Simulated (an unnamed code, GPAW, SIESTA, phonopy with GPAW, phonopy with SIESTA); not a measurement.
# LiH (Fm-3m): zone-centre modes from displaced atoms

Is this structure of LiH (Fm-3m) stable at the zone centre, and do the programs agree?

Method: DFT PBE, scalar-relativistic, plane waves, PAW (first level), in the unnamed code.

The database entry behind the starting cell differs from later determinations by our own check (the deuteride, about 0.2 % short), so it need not match the best structure at ambient conditions.

### Step 1. The structure

The structure is cubic, space group Fm-3m (No. 225). The conventional cell has a = 4.074 Å, b = 4.074 Å, c = 4.074 Å, α = 90.00°, β = 90.00°, γ = 90.00°. Nearest to Li lie 6 H at 2.04 Å. H has 6 Li at 2.04 Å nearest. Farther neighbours are not listed.

### Step 2. A first look

A cheap run with smearing and empty bands tells whether the crystal has a gap, which sets the smearing width and the k meshes later on.

Input file input.yaml:

```yaml
crystal:
  lattice:
    - [-2.03675, 0.0, 2.03675]
    - [0.0, 2.03675, 2.03675]
    - [-2.03675, 2.03675, 0.0]
  atoms:
    - { symbol: Li, position: [0.0, 0.0, 0.0] }
    - { symbol: H, position: [0.5, 0.5, 0.5] }
kpoints:
  mp_grid: { grid: [8, 8, 8] }
hamiltonian:
  xc: pbe
scf:
  occupations: { method: gaussian, width: 0.1 }
output:
  forces: true
  stress: true
  eigenvalues: true
```

On the command line:

```sh
> dft run input.yaml --threads 2 --pin off --max-ram 5120MiB --backend cpu --events-out ev --progress --plain --runs-dir out
```

Numbers of over 12 decimals in the logs are rounded to 6 here.

Output:

```text
Engine: dft, x86_64-unknown-linux-gnu
Pseudopotentials: kind: paw
Pseudopotential: Li, paw, valence charge 3, recommended cutoff 420 eV (normal), Li.paw
Pseudopotential: H, paw, valence charge 1, recommended cutoff 420 eV (normal), H.paw
Functional definition: PBE
  parameter kappa = 0.804
  parameter beta = 0.066725
  exchange = pbe_x(kappa = kappa, mu = beta*pi^2/3)
  correlation = pbe_c(beta = beta)
Crystal: 2 atoms, lattice volume = 16.898 Å³
Basis set: ecut = 420 eV, 331 PW (Γ), exchange–correlation on 40×40×40 points (8 copies of the dense FFT grid, shifted against one another)
Bands: 6, of which v1, the nominal top of the filled ones, is band 2 counted from 1 (1 counted from 0)
Symmetry: 48 space group operations
Space group: Fm-3m (ITA 225), of the structure as read, at distance tolerance 2.6e-5 Å
k-points: 29 of 512
Non-local potential: Li, projectors of the file, l = 0: 3, l = 1: 2, l = 2: 1
[...]
E_vpaw       = -13.360891  (= ΣTr[D̂ρ^β])
  E_aug_tail   = -0.001031  (compensation charges beyond the density's cutoff)
  E_ewald      = -92.592916
  E_smearing   = -0.000000  (= −TS)
  E_closure    = -0.000000  (closes the sum)
  Σ components = -221.387351   (vs F -221.387351, Δ=0.00e0)
--- Forces (eV/Å), atoms counted from 1 ---
  atom   1  Li     0.00000000     0.00000000     0.00000000
  atom   2  H     -0.00000000    -0.00000000    -0.00000000
  max |Σ_I F_I| component: 1.25e-30 eV/Å
--- Stress (GPa, compression-positive) ---
       -1.650570       0.000000      -0.000000
       -0.000000      -1.650570       0.000000
        0.000000       0.000000      -1.650570
  P = ⅓ Tr σ = -1.6506 GPa (-16.506 kbar)
--- Band table (eV; the first three rows and the last of 29) ---
  k-point 0: bands = ["-43.8335", "-4.7738", "15.9632", "17.8813", "17.8813", "17.8813"]
  k-point 1: bands = ["-43.8279", "-4.5024", "13.9140", "16.5412", "17.3567", "17.3567"]
  k-point 2: bands = ["-43.8143", "-3.7244", "9.9438", "15.0837", "16.6897", "16.6897"]
  k-point 28: bands = ["-43.7831", "0.2804", "5.7172", "5.7172", "11.8821", "17.6003"]
[key lines of the parts left out:]
SCF converged after 6 iterations
Free energy (F): -221.387351 eV
Fermi energy:    1.994481 eV
```

The job ended after 0.26 s (2 threads of Intel Xeon Platinum 8488C (Sapphire Rapids), shared host; peak memory 0.3 GiB; 0.37 s of CPU time).

Worked out from the results:

| Property | Result |
| --- | --- |
| pressure | -1.651 GPa |
| gap on the k-mesh | 3.019 eV |
| volume per atom | 8.449 Å³ |

A gap of 3.0 eV opens on this mesh, so the crystal is taken as an insulator; the start stands at -1.7 GPa.

### Step 3. Relaxation

Harmonic phonons need atoms free of forces, and the cell at zero pressure is wanted, so the reference level first brings cell and atoms to rest.

input.yaml, the sections that differ from step 2:

```yaml
scf:
  occupations: { method: gaussian, width: 0.02 }
relax:
  adjacent_minimum: "off"
  f_tol: 0.005
  max_steps: 80
  cell: { stress_tol: 0.05 }
# crystal, kpoints, hamiltonian, output: as in step 2
```

Output:

```text
[...]
Crystal: 2 atoms, lattice volume = 16.898 Å³
Basis set: ecut = 420 eV, 331 PW (Γ), exchange–correlation on 40×40×40 points (8 copies of the dense FFT grid, shifted against one another)
Bands: 6, of which v1, the nominal top of the filled ones, is band 2 counted from 1 (1 counted from 0)
Symmetry: 48 space group operations
[...]
k-points: 29 of 512
[...]
SCF iter   1: F=—  HF=-221.387307 eV  |F-HF|=—  |Δ(HF+E_count)|=         —  Δρ=9.08e-4  dr2=6.82e-5  ethr=1.77e-3  ⟨swp⟩=5.2  Hψ=1422  notcnv=0
[...]
SCF iter   6: F=-221.387351 eV  HF=-221.387351 eV  |F-HF|=1.08e-12  |Δ(HF+E_count)|=  7.62e-11  Δρ=1.30e-7  dr2=3.04e-12  ethr=3.62e-12  ⟨swp⟩=1.0  Hψ=493  notcnv=0
SCF 1 converged in 6 iterations: F = -221.387351 eV  dr2 = 3.04e-12
[...]
relax step   1: F+E_penalty+E_count = -221.38735057 eV  Δ(F+E_penalty+E_count) = +0.000e0 eV  max|allowed force component| = 1.816e-30 eV/Å  Δτ_max = 0.0000 Å  P = -1.651 GPa  Ω = 16.898 Å³  (6 SCF iters, dr2 threshold 1.00e-7 eV, accepted)
[...]
relax step   2: F+E_penalty+E_count = -221.39180035 eV  Δ(F+E_penalty+E_count) = -4.450e-3 eV  max|allowed force component| = 4.525e-31 eV/Å  Δτ_max = 0.0000 Å  P = -0.418 GPa  Ω = 16.282 Å³  energy of the carried Pulay correction = +4.072e-4 eV  (4 SCF iters, dr2 threshold 2.00e-7 eV, accepted)
[...]
relax step   4: F+E_penalty+E_count = -221.39166629 eV  Δ(F+E_penalty+E_count) = +5.163e-4 eV  max|allowed force component| = 3.842e-31 eV/Å  Δτ_max = 0.0000 Å  P = +0.009 GPa  Ω = 16.083 Å³  stress off target by 9.19e-3 GPa  SCF on the basis re-selected at this cell (its energy is not comparable with the rows above)  (4 SCF iters)
basis re-selected at this cell: Δ(F+E_penalty+E_count) = +5.163e-4 eV, ΔP = -0.014 GPa vs the last step (what re-selecting the basis moved, of the pressure what is left beyond the Pulay correction that the steps carried, after the strain that the cell walked since its last selection, with what the two solves' SCF thresholds leave and, on support functions, any second-order correction that the steps lacked; it is no m [...]
SCF converged after 4 iterations
Free energy (F): -221.391666 eV
[...]
Internal energy: -221.391666 eV  (E = F + TS)
E sigma→0 (E₀):  -221.391666 eV
Fermi energy:    2.234879 eV
[...]
--- Stress (GPa, compression-positive) ---
        0.009190       0.000000       0.000000
       -0.000000       0.009190       0.000000
       -0.000000       0.000000       0.009190
  P = ⅓ Tr σ = 0.0092 GPa (0.092 kbar)
--- Band table (eV; the first three rows and the last of 29) ---
[...]
--- Relaxed structure (3 steps of the walk, 3 accepted, 1 SCFs on fresh bases) ---
  F+E_penalty+E_count = -221.39166629 eV   max|allowed force component| = 3.842e-31 eV/Å   (the final SCF, on the basis selected at the relaxed cell)
  cell:  # Å, volume = 16.0830 Å³
    - [-2.003451, 0, 2.003451]
    - [0, 2.003451, 2.003451]
    - [-2.003451, 2.003451, 0]
  atoms:
    - { symbol: Li, position: [0, 0, 0] }
    - { symbol: H, position: [0.5, 0.5, 0.5] }
```

It took 0.84 s on 2 threads; peak memory 0.33 GiB.

The steps of the relaxation:

```csv
step,energy less that of the first step (eV),largest force component (eV/Å),pressure (GPa),volume (Å³)
1,0.0000,0.0000,-1.65,16.90
2,-0.0044,0.0000,-0.42,16.28
3,-0.0048,0.0000,0.02,16.08
4*,-0.0043,0.0000,0.01,16.08
```

Relaxation steps marked * repeat the geometry before them on a plane-wave basis chosen anew for their cell, so energy and pressure can jump there.

The run keeps the 48 symmetry operations that it works with, so distortions that break them were not tested.

```csv
"conventional cell, symmetrised",before,after,change
a (Å),4.074,4.007,-1.6 %
b (Å),4.074,4.007,-1.6 %
c (Å),4.074,4.007,-1.6 %
volume (Å³/atom),8.45,8.04,-4.8 %
```

The relaxed structure:

```xyz
2
Lattice="-2.0035 0.0000 2.0035 0.0000 2.0035 2.0035 -2.0035 2.0035 0.0000" Properties=species:S:1:pos:R:3 pbc="T T T"
Li    0.0000    0.0000    0.0000
H    -2.0035    2.0035    2.0035
```

Worked out from the results:

```
pressure          : 0.009190 GPa
gap on the k-mesh : 2.984 eV
volume per atom   : 8.041 Å³
```

### Step 4. Tight relaxation

Linear response wants forces and stress near zero, so the relaxation is tightened. Mesh or smearing change with it, which can move the cell a little.

input.yaml, the sections that differ from step 3:

```yaml
crystal:
  lattice:
    - [-2.0034511003, 0.0, 2.0034511003]
    - [0.0, 2.0034511003, 2.0034511003]
    - [-2.0034511003, 2.0034511003, 0.0]
  atoms:
    - { symbol: Li, position: [0.0, 0.0, 0.0] }
    - { symbol: H, position: [0.5, 0.5, 0.5] }
scf:
  occupations: { method: fixed }
relax:
  adjacent_minimum: "off"
  f_tol: 0.001
  max_steps: 60
  cell: { stress_tol: 0.01 }
# kpoints, hamiltonian, output: as in step 3
```

Output:

```text
[...]
Crystal: 2 atoms, lattice volume = 16.083 Å³
Basis set: ecut = 420 eV, 331 PW (Γ), exchange–correlation on 40×40×40 points (8 copies of the dense FFT grid, shifted against one another)
Bands: 6, of which v1, the nominal top of the filled ones, is band 2 counted from 1 (1 counted from 0)
Symmetry: 48 space group operations
[...]
k-points: 29 of 512
[...]
SCF iter   1: F=—  HF=-221.391613 eV  |F-HF|=—  |Δ(HF+E_count)|=         —  Δρ=9.38e-4  dr2=6.55e-5  ethr=1.77e-3  ⟨swp⟩=3.5  Hψ=1213  notcnv=0  defer=47
[...]
SCF iter   6: F=-221.391666 eV  HF=-221.391666 eV  |F-HF|=1.42e-13  |Δ(HF+E_count)|=  2.95e-11  Δρ=7.29e-8  dr2=8.60e-13  ethr=1.00e-12  ⟨swp⟩=3.6  Hψ=897  notcnv=0
SCF 1 converged in 6 iterations: F = -221.391666 eV  dr2 = 8.60e-13
[...]
relax step   1: F+E_penalty+E_count = -221.39166629 eV  Δ(F+E_penalty+E_count) = +0.000e0 eV  max|allowed force component| = 6.261e-31 eV/Å  Δτ_max = 0.0000 Å  P = +0.009 GPa  Ω = 16.083 Å³  (6 SCF iters, dr2 threshold 1.00e-7 eV, accepted)
[...]
SCF 2 converged in 6 iterations: F = -221.391666 eV  dr2 = 6.20e-13
relax step   2: F+E_penalty+E_count = -221.39166629 eV  Δ(F+E_penalty+E_count) = -5.684e-14 eV  max|allowed force component| = 4.294e-31 eV/Å  Δτ_max = 0.0000 Å  P = +0.009 GPa  Ω = 16.083 Å³  stress off target by 9.19e-3 GPa  SCF on the basis re-selected at this cell (its energy is not comparable with the rows above)  (6 SCF iters)
basis re-selected at this cell: Δ(F+E_penalty+E_count) = -5.684e-14 eV, ΔP = +0.000 GPa vs the last step (what re-selecting the basis moved, of the pressure what is left beyond the Pulay correction that the steps carried, after the strain that the cell walked since its last selection, with what the two solves' SCF thresholds leave and, on support functions, any second-order correction that the steps lacked; it is no  [...]
SCF converged after 6 iterations
Free energy (F): -221.391666 eV
[...]
Internal energy: -221.391666 eV  (E = F + TS)
E sigma→0 (E₀):  -221.391666 eV
Fermi energy:    0.742791 eV
[...]
--- Stress (GPa, compression-positive) ---
        0.009186      -0.000000      -0.000000
        0.000000       0.009186       0.000000
       -0.000000       0.000000       0.009186
  P = ⅓ Tr σ = 0.0092 GPa (0.092 kbar)
--- Band table (eV; the first three rows and the last of 29) ---
[...]
--- Relaxed structure (1 steps of the walk, 1 accepted, 1 SCFs on fresh bases) ---
[...]
cell:  # Å, volume = 16.0830 Å³
    - [-2.0034511003, 0.0, 2.0034511003]
    - [0.0, 2.0034511003, 2.0034511003]
    - [-2.0034511003, 2.0034511003, 0.0]
  atoms:
    - { symbol: Li, position: [0.0, 0.0, 0.0] }
    - { symbol: H, position: [0.5, 0.5, 0.5] }
```

Wall time 0.46 s (2 threads); peak memory 0.31 GiB.

Little changed from the start: no atom moved by 0.005 Å and no cell edge by 0.1 %.

Worked out from the results:

| Quantity | Value |
| --- | --- |
| pressure | 0.009186 GPa |

The pressure is down to 0.009 GPa, small enough for phonons.

### Step 5. Reference phonons by linear response

Linear response needs no supercell and no finite shift, so it serves as the reference. The response to a field is asked too, for the Born charges and infrared strengths.

input.yaml, the sections that differ from step 4:

```yaml
output:
  eigenvalues: true
phonons:
  method: dfpt
  dielectric: true
  rigid_motions: translations
# crystal, kpoints, hamiltonian, scf: as in step 4
# relax: removed
```

Output:

```text
[...]
Crystal: 2 atoms, lattice volume = 16.083 Å³
Basis set: ecut = 420 eV, 331 PW (Γ), exchange–correlation on 40×40×40 points (8 copies of the dense FFT grid, shifted against one another)
Bands: 6, of which v1, the nominal top of the filled ones, is band 2 counted from 1 (1 counted from 0)
Symmetry: 48 space group operations
k-points: 59 of 512 (irreducible under 8 space group operations, time reversal used)
[...]
SCF iter   1: F=—  HF=-221.391604 eV  |F-HF|=—  |Δ(HF+E_count)|=         —  Δρ=9.38e-4  dr2=6.56e-5  ethr=1.77e-3  ⟨swp⟩=3.5  Hψ=2468  notcnv=0  defer=102
[...]
SCF iter   6: F=-221.391666 eV  HF=-221.391666 eV  |F-HF|=2.84e-14  |Δ(HF+E_count)|=  4.69e-12  Δρ=6.86e-8  dr2=8.04e-13  ethr=1.00e-12  ⟨swp⟩=3.9  Hψ=1840  notcnv=0
SCF 1 converged in 6 iterations: F = -221.391666 eV  dr2 = 8.04e-13
[...]
DFPT response loops at Γ: preconditioner auto → none (the input reference at scf.mixing.eps_inf says where Resta's filter doesn't serve); β = 0.50; Broyden in place of MSR1
── the response to a field inside a basis, on 10×10×10 k-points: an SCF that follows is theirs, and a resumed run solves both again ──
Bands: 3, of which v1, the nominal top of the filled ones, is band 2 counted from 1 (1 counted from 0)
k-points: 110 of 1000 (irreducible under 12 space group operations)
[...]
Eigensolver: Dense (110 Hₖ)
SCF iter   1: F=—  HF=-221.392300 eV  |F-HF|=—  |Δ(HF+E_count)|=         —  Δρ=2.73e-4  dr2=1.45e-6  ethr=1.00e-1
[...]
SCF iter   3: F=-221.392305 eV  HF=-221.392305 eV  |F-HF|=7.38e-10  |Δ(HF+E_count)|=   1.49e-6  Δρ=2.99e-6  dr2=1.87e-10  ethr=9.53e-9
SCF 1 converged in 3 iterations: F = -221.392305 eV  dr2 = 1.87e-10
[...]
WARN: field response: ε∞ stands inside a basis, on 10×10×10 points; the force constants stand on the 8×8×8 k-mesh, whose period is 12.24 times the interband length at k = (0.0000, -0.5000, -0.5000), direct gap 2.984 eV, under 14: take them and everything formed from them as unconverged, and compare with a denser kpoints.mp_grid
SCF converged after 6 iterations
Free energy (F): -221.391666 eV
[...]
Internal energy: -221.391666 eV  (E = F + TS)
E sigma→0 (E₀):  -221.391666 eV
Fermi energy:    0.742789 eV
[...]
--- Band table (eV; the first three rows and the last of 59) ---
[...]
--- Phonons (Γ-DFPT): 2 representative perturbations + reference, on 59 of 512 k-points (Σ response iterations 7) ---
  k mesh reduced under 8 symmetry operations, with k and −k counted as one. Each operation leaves every solved perturbation unchanged. A smaller set is not considered because the run solves the response to a homogeneous field
  ASR residual: 2.311e-5 → 0.000e0 eV/Å²; symmetrization residual: 2.234e-7 eV/Å²
  ASR residual per site (eV/Å²): 5.94e-6 2.31e-5
  Γ frequencies (cm⁻¹): 0.00 0.00 0.00 584.57 584.57 584.57
  ε∞ (high-frequency dielectric tensor):
        4.377971    -0.000000    -0.000000
       -0.000000     4.377971    -0.000000
       -0.000000    -0.000000     4.377971
  ε⁰ (static dielectric tensor: ions relaxed, cell fixed):
       14.924403    -0.000000    -0.000000
       -0.000000    14.924403    -0.000000
       -0.000000    -0.000000    14.924403
  ε⁰ − ε∞ (ionic part):
       10.546432    -0.000000    -0.000000
       -0.000000    10.546432    -0.000000
       -0.000000    -0.000000    10.546432
  softest optical mode at Γ: 584.57 cm⁻¹; the repairs (sum rule, projections) moved no ω² at Γ by more than (2.57 cm⁻¹)²
  Born effective charges Z* (e; rows j = field, columns β = displacement):
    site 0:
         1.01823    0.00000   -0.00000
        -0.00000    1.01823   -0.00000
         0.00000   -0.00000    1.01823
    site 1:
        -1.01823   -0.00000    0.00000
         0.00000   -1.01823    0.00000
        -0.00000    0.00000   -1.01823
  Z* charge neutrality: 4.798e-4 e pre-enforcement
  solved inside a basis spanned on kpoints, on 10×10×10 k-points, its susceptibility summed on 14×14×14: ε∞ is read to err by 1.5e-2, Z* by 9.9e-3 e (field_mesh: kpoints solves on kpoints); Z* is corrected for what the basis lacks
  optical modes at Γ without the LO–TO term, one row a degenerate level:
      ω (cm⁻¹)  modes    IR ((D/Å)²/amu)
        584.57      3            81.5292
  optical modes at Γ + LO–TO along q̂ = [1.0000, 0.0000, 0.0000]:
      ω (cm⁻¹)  modes    IR ((D/Å)²/amu)
        584.57      2            54.3528
       1079.32      1            27.1764
  optical modes at Γ + LO–TO along q̂ = [0.0000, 1.0000, 0.0000]:
      ω (cm⁻¹)  modes    IR ((D/Å)²/amu)
        584.57      2            54.3528
       1079.32      1            27.1764
  optical modes at Γ + LO–TO along q̂ = [0.0000, 0.0000, 1.0000]:
      ω (cm⁻¹)  modes    IR ((D/Å)²/amu)
        584.57      2            54.3528
       1079.32      1            27.1764
```

Run time: 3.2 s. Hardware: 2 threads; peak memory 0.37 GiB; 5.7 s of CPU time.

Worked out from the results:

- sum-rule residual before enforcement: 2.31e-5 eV/Å²
- miss of the charge sum rule: 4.80e-4 e
- estimated error of the dielectric tensor: 0.01530
- estimated error of the Born charges: 0.009939 e
- highest optical zone-centre mode (no LO-TO term): 584.6 cm⁻¹
- lowest optical zone-centre mode: 584.6 cm⁻¹
- mean high-frequency dielectric constant: 4.378
- largest Born charge in size (third of the trace): 1.018 e
- mean static dielectric constant: 14.92
- highest mode moved by the LO-TO term: 1079 cm⁻¹

No LO-TO term; unit eigenvectors of the mass-weighted matrix. The modes at Γ (shares of kinetic energy by element, %):

| mode | frequency (cm⁻¹) | symmetry | Li % | H % |
| --- | --- | --- | --- | --- |
| 1 | 0.0 | T1u | 87 | 13 |
| 2 | 0.0 | T1u | 87 | 13 |
| 3 | 0.0 | T1u | 87 | 13 |
| 4 | 584.6 | T1u | 13 | 87 |
| 5 | 584.6 | T1u | 13 | 87 |
| 6 | 584.6 | T1u | 13 | 87 |

Displacements in mode 6 (584.6 cm⁻¹), the largest set to 1:
```
Li1  0.00  0.00 -0.15
H2   0.00  0.00  1.00
```

Transverse modes. Infrared lines, with heights relative to the strongest:

```
position (cm⁻¹)  label  IR intensity ((D/Å)²/amu), degenerate modes summed, relative
            585    T1u                                                           100
```

The lowest optical mode at Γ lies at 585 cm⁻¹.

(Part 1 of 3 ends here.)

[Host names and launcher messages were left out of these logs when they were recorded.]

[Logs are printed without paths, hosts, clocks, repeated set-up lines and the standing remarks that a program may print on its own settings, such as how far it seeks lower states.]

[Hosts, paths, dates, database ids (printed as entryN), source tags and the programs' standing remarks are cut or masked in the printed files.]
